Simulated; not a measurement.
# CaCo2P2: parallel and opposed starts, part 2 of 2

Wanted: the moments of CaCo2P2 and the energy of each order that was tried.

Plane-wave spin-polarised DFT; first run at PBE; each input names its own settings.

So far, largest site moment (μB): step 2 (order 1, typed as ferro ++) 0.557; step 3 (run 2 (antiferro +−)) 0.557; step 4 (run 3 (antiferro q=(0,0,1/2) +−+−)) 0.306.

In doubt: warnings of the run leave room for a lower electronic state (step 6), so energies may not be the lowest and differences between runs may mislead.

## (6) Order 5, typed as antiferro q=(0,0,1/2) +−−+

Level of this step: PBE; plane-wave spin-polarised DFT, collinear, default PAW files, self-consistent single point.

The density is converged from the given moments; the state reached depends on that start.

The cell is doubled to 10 atoms to hold this order.

Input file input.yaml:

```yaml
crystal:
  lattice:
    - [-1.922761238, 1.922761238, 4.7599417036]
    - [1.922761238, -1.922761238, 4.7599417036]
    - [3.845522476, 3.845522476, -9.5198834072]
  atoms:
    - { symbol: Ca, position: [0.0, 0.0, 0.0] }
    - { symbol: Ca, position: [0.0, 0.0, 0.5] }
    - { symbol: Co, position: [0.25, 0.75, 0.25], spin: 2.0 }
    - { symbol: Co, position: [0.25, 0.75, 0.75], spin: -2.0 }
    - { symbol: Co, position: [0.75, 0.25, 0.25], spin: -2.0 }
    - { symbol: Co, position: [0.75, 0.25, 0.75], spin: 2.0 }
    - { symbol: P, position: [0.6343299, 0.6343299, 0.0] }
    - { symbol: P, position: [0.6343299, 0.6343299, 0.5] }
    - { symbol: P, position: [0.3656701, 0.3656701, 0.0] }
    - { symbol: P, position: [0.3656701, 0.3656701, 0.5] }
magnetization:
  spin_polarized: true
kpoints:
  mp_grid: { grid: [14, 14, 7] }
hamiltonian:
  xc: pbe
scf:
  occupations: { method: fermi_dirac, width: 0.1 }
checkpoint:
  write: ground.run
  compress: false
  write_wavefunctions: false
  write_every: 100000
```

Command:

```sh
$ dft run input.yaml --threads 4 --pin off --max-ram 8192MiB --backend cpu --events-out ev --progress --plain --runs-dir out
```

Numbers of over 12 decimals in the logs are rounded to 6 here.

Output:

```text
[...]
Crystal: 10 atoms, lattice volume = 140.780 Å³
Basis set: ecut = 420 eV, 2741 PW (Γ), FFT grids on a1+a2+a3, a2, −a1+a2
Bands: 70, of which v1, the nominal top of the filled ones, is band 54 counted from 1 (53 counted from 0)
Symmetry: 8 space group operations
[...]
k-points: 228 of 1372
[...]
Starting moments: Σ|m| = 8 μB on 4 of 10 sites
[...]
Free energy (F): -27169.684154 eV
[...]
Internal energy: -27169.417122 eV  (E = F + TS)
E sigma→0 (E₀):  -27169.550638 eV
Entropy (-TS):   -0.267032 eV (-26.703 meV/atom)
Fermi energy:    13.726998 eV
[...]
[key lines of the parts left out:]
SCF converged after 14 iterations
Magnetization: 0.0000 μB (54.0000 up, 54.0000 down)
```

Run time: 2.4 min. Hardware: 4 threads of Arm Neoverse V1, shared host; peak memory 4.1 GiB.

The run ends antiferromagnetic, with moments up to 0.312 μB, 8.07 meV an atom above the first run in free energy.

## (7) Run 6 (antiferro q=(1/2,1/2,1/2) +−−+)

The density is converged from the given moments; the state reached depends on that start.

The cell is doubled to 10 atoms to hold this order.

This run holds the same structure in another cell (a 5.482 → 10.964 Å, b 5.482 → 9.520 Å, c 10.964 → 3.846 Å, α 138.9 → 90.0°, β 138.9 → 69.5°, γ 59.5 → 29.7°).

input.yaml, the sections that differ from step 6:

```yaml
crystal:
  lattice:
    - [-3.845522476, 3.845522476, 9.5198834072]
    - [0.0, 0.0, 9.5198834072]
    - [0.0, 3.845522476, 0.0]
  atoms:
    - { symbol: Ca, position: [0.0, 0.0, 0.0] }
    - { symbol: Ca, position: [0.5, 0.0, 0.0] }
    - { symbol: Co, position: [0.5, 0.75, 0.5], spin: 2.0 }
    - { symbol: Co, position: [0.0, 0.75, 0.5], spin: -2.0 }
    - { symbol: Co, position: [0.0, 0.25, 0.5], spin: -2.0 }
    - { symbol: Co, position: [0.5, 0.25, 0.5], spin: 2.0 }
    - { symbol: P, position: [0.0, 0.6343299, 0.0] }
    - { symbol: P, position: [0.5, 0.6343299, 0.0] }
    - { symbol: P, position: [0.0, 0.3656701, 0.0] }
    - { symbol: P, position: [0.5, 0.3656701, 0.0] }
kpoints:
  mp_grid: { grid: [7, 14, 14] }
# magnetization, hamiltonian, scf, checkpoint: as in step 6
```

Output:

```text
[...]
Crystal: 10 atoms, lattice volume = 140.780 Å³
Basis set: ecut = 420 eV, 2751 PW (Γ), FFT grids on a1−a2−a3, a2, a3
Bands: 70, of which v1, the nominal top of the filled ones, is band 54 counted from 1 (53 counted from 0)
Symmetry: 16 space group operations
[...]
k-points: 144 of 1372
[...]
Starting moments: Σ|m| = 8 μB on 4 of 10 sites
[...]
Per-site moments (μB) at R_I (Å): [(0.00666194, 1.239517), (0.00666194, 1.239517), (0.556630, 0.914000), (0.556629, 0.914000), (0.556629, 0.914000), (0.556630, 0.914000), (0.00679801, 0.914000), (0.00679801, 0.914000), (0.00679801, 0.914000), (0.00679801, 0.914000)]
Free energy (F): -27169.764886 eV
[...]
Internal energy: -27169.584159 eV  (E = F + TS)
E sigma→0 (E₀):  -27169.674522 eV
Entropy (-TS):   -0.180727 eV (-18.073 meV/atom)
Fermi energy:    13.698197 eV
[...]
[key lines of the parts left out:]
SCF converged after 19 iterations
Magnetization: 2.2775 μB (55.1387 up, 52.8613 down)
```

Run time: 1.7 min. Hardware: 4 threads; peak memory 1.9 GiB.

The run ends ferromagnetic, with moments up to 0.557 μB; some typed moments turned over.

## (8) Energies of the orders

Lowest of the starts tried; no proof of the ground state; «order kept» is no where a typed moment turned over or fell under 0.15 μB. Ranking, by row:

```tsv
typed order	final state	order kept	energy over the lowest (meV an atom)	energy (meV a magnetic atom)	largest moment (μB)	net moment (μB a cell)	atoms
ferro ++	ferromagnetic	yes	0	0	0.557	1.139	5
antiferro +-	ferromagnetic	no	0	0	0.557	1.139	5
antiferro q=(1/2,1/2,1/2) +--+	ferromagnetic	no	0.001	0.001	0.557	2.277	10
antiferro q=(0,0,1/2) +--+	antiferromagnetic	yes	8.074	20.18	0.312	0	10
antiferro q=(0,0,1/2) +-+-	antiferromagnetic	yes	8.17	20.43	0.306	0	10
```

## (9) Outcome

```yaml
lowest_state_found: ferromagnetic (typed ferro ++)
largest_site_moment_in_that_state: 0.557 μB
net_moment_a_cell_in_that_state: 1.14 μB
next_state: antiferromagnetic, 20.2 meV a magnetic atom higher
```

What this shows: Of the runs that finished, the ferromagnetic state from the start «ferro ++» lies lowest, with moments up to 0.557 μB, 20 meV a magnetic atom below the next, an antiferromagnetic state. 2 of 5 starts lost or turned typed moments, so their energies belong to the state reached, not the one typed. Not in the ranking, since the run did not finish: «antiferro q=(0,1/2,0) +−+−». These are free energies at a smearing of 0.1 eV; extrapolated to zero width the step to the next state is 31.0 meV a magnetic atom.

**Limits.** Only free energies at a smearing of 0.1 eV are compared; with states at the Fermi level the differences shift at zero width. Only 3 distinct collinear end states were compared; further patterns, canted and longer-period orders are not in the ranking. Computed site moments are spin alone, inside a sphere; measured ones hold the orbital part as well. The cell is a computed entry of a database, at its computed volume; whether it is the phase that this substance takes at low temperature was not checked, so the results belong to this structure alone.

Computed beside measured:

| quantity | measured | PBE |
| --- | --- | --- |
| moment (Co) (μB) | 0.32 | 0.56 (+73.9 %) |

Measured values from arxiv:1402.6725 (2014).

Verdict: The moment is off by +73.9 %. No cell relaxation is part of this session.

[Logs and program files are shortened in this print: banners, set-up blocks, solver, clock and traceback lines can be left out without a mark of their own.]

[Logs are printed without paths, hosts, clocks, repeated set-up lines and the standing remarks that a program may print on its own settings, such as how far it seeks lower states.]

[Hosts, paths, dates, database ids (printed as entryN), source tags and the programs' standing remarks are cut or masked in the printed files.]

[Where a cell is said to come from a database of computed structures, the database is the Materials Project.]
